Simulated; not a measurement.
## Si2Ni (Fm-3m): pressure against volume, fitted and tested on a withheld row

System: Si2Ni (Fm-3m), 2 Si and 1 Ni in the cell. From the study “Phonons of Si2Ni (Fm-3m) against volume”.

Method: DFT LDA, scalar-relativistic, plane waves, PAW; PAW set soft_1. Settings shared by all rows: cutoff 420 eV. The runs are without spin polarisation, although Ni often carries a moment. The PAW files were made for PBE; the program adapts parts of them to the functional of the run, but their partial waves stay those of PBE, an approximation that was not tested in this session. Only the zone centre was solved, so an instability at another wavevector cannot show here.

Each row is one cell with its response, relaxed at fixed volume as far as symmetry leaves anything free; energies are extrapolated to zero smearing, and E0 is that at rest; shape and atoms are relaxed in each cell where symmetry leaves them free; all runs use 16×16×16 k points and Methfessel-Paxton smearing of 0.2 eV.

Computed values, one withheld:

| volume (Å³/atom) | pressure (GPa) |
| --- | --- |
| 11.482 | 22.52 |
| 11.737 | 16.90 |
| 11.993 | ? |
| 12.248 | 7.46 |
| 12.503 | 3.53 |
| 12.63 | 1.72 |
| 12.758 | 0.00 |
| 13.013 | -3.16 |
| 13.268 | -5.98 |
| 13.524 | -8.49 |

Q: Choose a law, fit it, and give the withheld pressure (volume = 11.993 Å³/atom).

**Law.** The bulk modulus is B = −dP/d ln V, and it changes with volume, so the pressure is fitted as a parabola in u = ln(V/12.63). In symbols, P = c0 + c1 u + c2 u², with pressure in GPa.

**Fit.** Least squares on 9 rows gives c0 = 1.697, c1 = -177.169 and c2 = 425.666.

```csv
volume (Å³/atom),u,computed,fit,computed − fit
11.482,-0.095294,22.52,22.446,0.074
11.737,-0.073329,16.90,16.977,-0.077
12.248,-0.030712,7.46,7.540,-0.080
12.503,-0.010106,3.53,3.531,-0.001
12.63,0,1.72,1.697,0.023
12.758,0.010084,0.00,-0.046,0.046
13.013,0.029874,-3.16,-3.216,0.056
13.268,0.04928,-5.98,-6.000,0.020
13.524,0.068391,-8.49,-8.429,-0.061
```

At V = 12.63, where u = 0, the slope gives B = −dP/d ln V = 177 GPa. The fit crosses zero pressure at u = 0.00981, V = 12.75 Å³/atom.

**Prediction.** At volume = 11.993 Å³/atom, u = -0.051752, so the law predicts 12.006 GPa. The computed value is 11.89 GPa, 0.116 below the prediction (1.0 % of it). The row lies between fitted rows, so this is an interpolation. The miss is 2.1 times the rms residual of the fit, 0.056.

Measured cost of this study's runs, whether or not they are used above (LDA, Si2Ni, 3 atoms, cutoff 420 eV), all on 4 threads of AMD EPYC 9B45 (Zen 5), shared host:

| run | k-mesh | runs | wall time |
| --- | --- | --- | --- |
| cell relaxation | 14×14×14 | 1 | 2.3 s |
| cell relaxation | 16×16×16 | 1 | 2.2 s |
| DFPT phonons | 16×16×16 | 10 | 6.9 to 7.5 s each |
| SCF | 16×16×16 | 9 | 0.62 to 0.73 s each |

[Logs are printed without paths, hosts, clocks, repeated set-up lines and the standing remarks that a program may print on its own settings, such as how far it seeks lower states.]

[Hosts, paths, dates, database ids (printed as entryN), source tags and the programs' standing remarks are cut or masked in the printed files.]
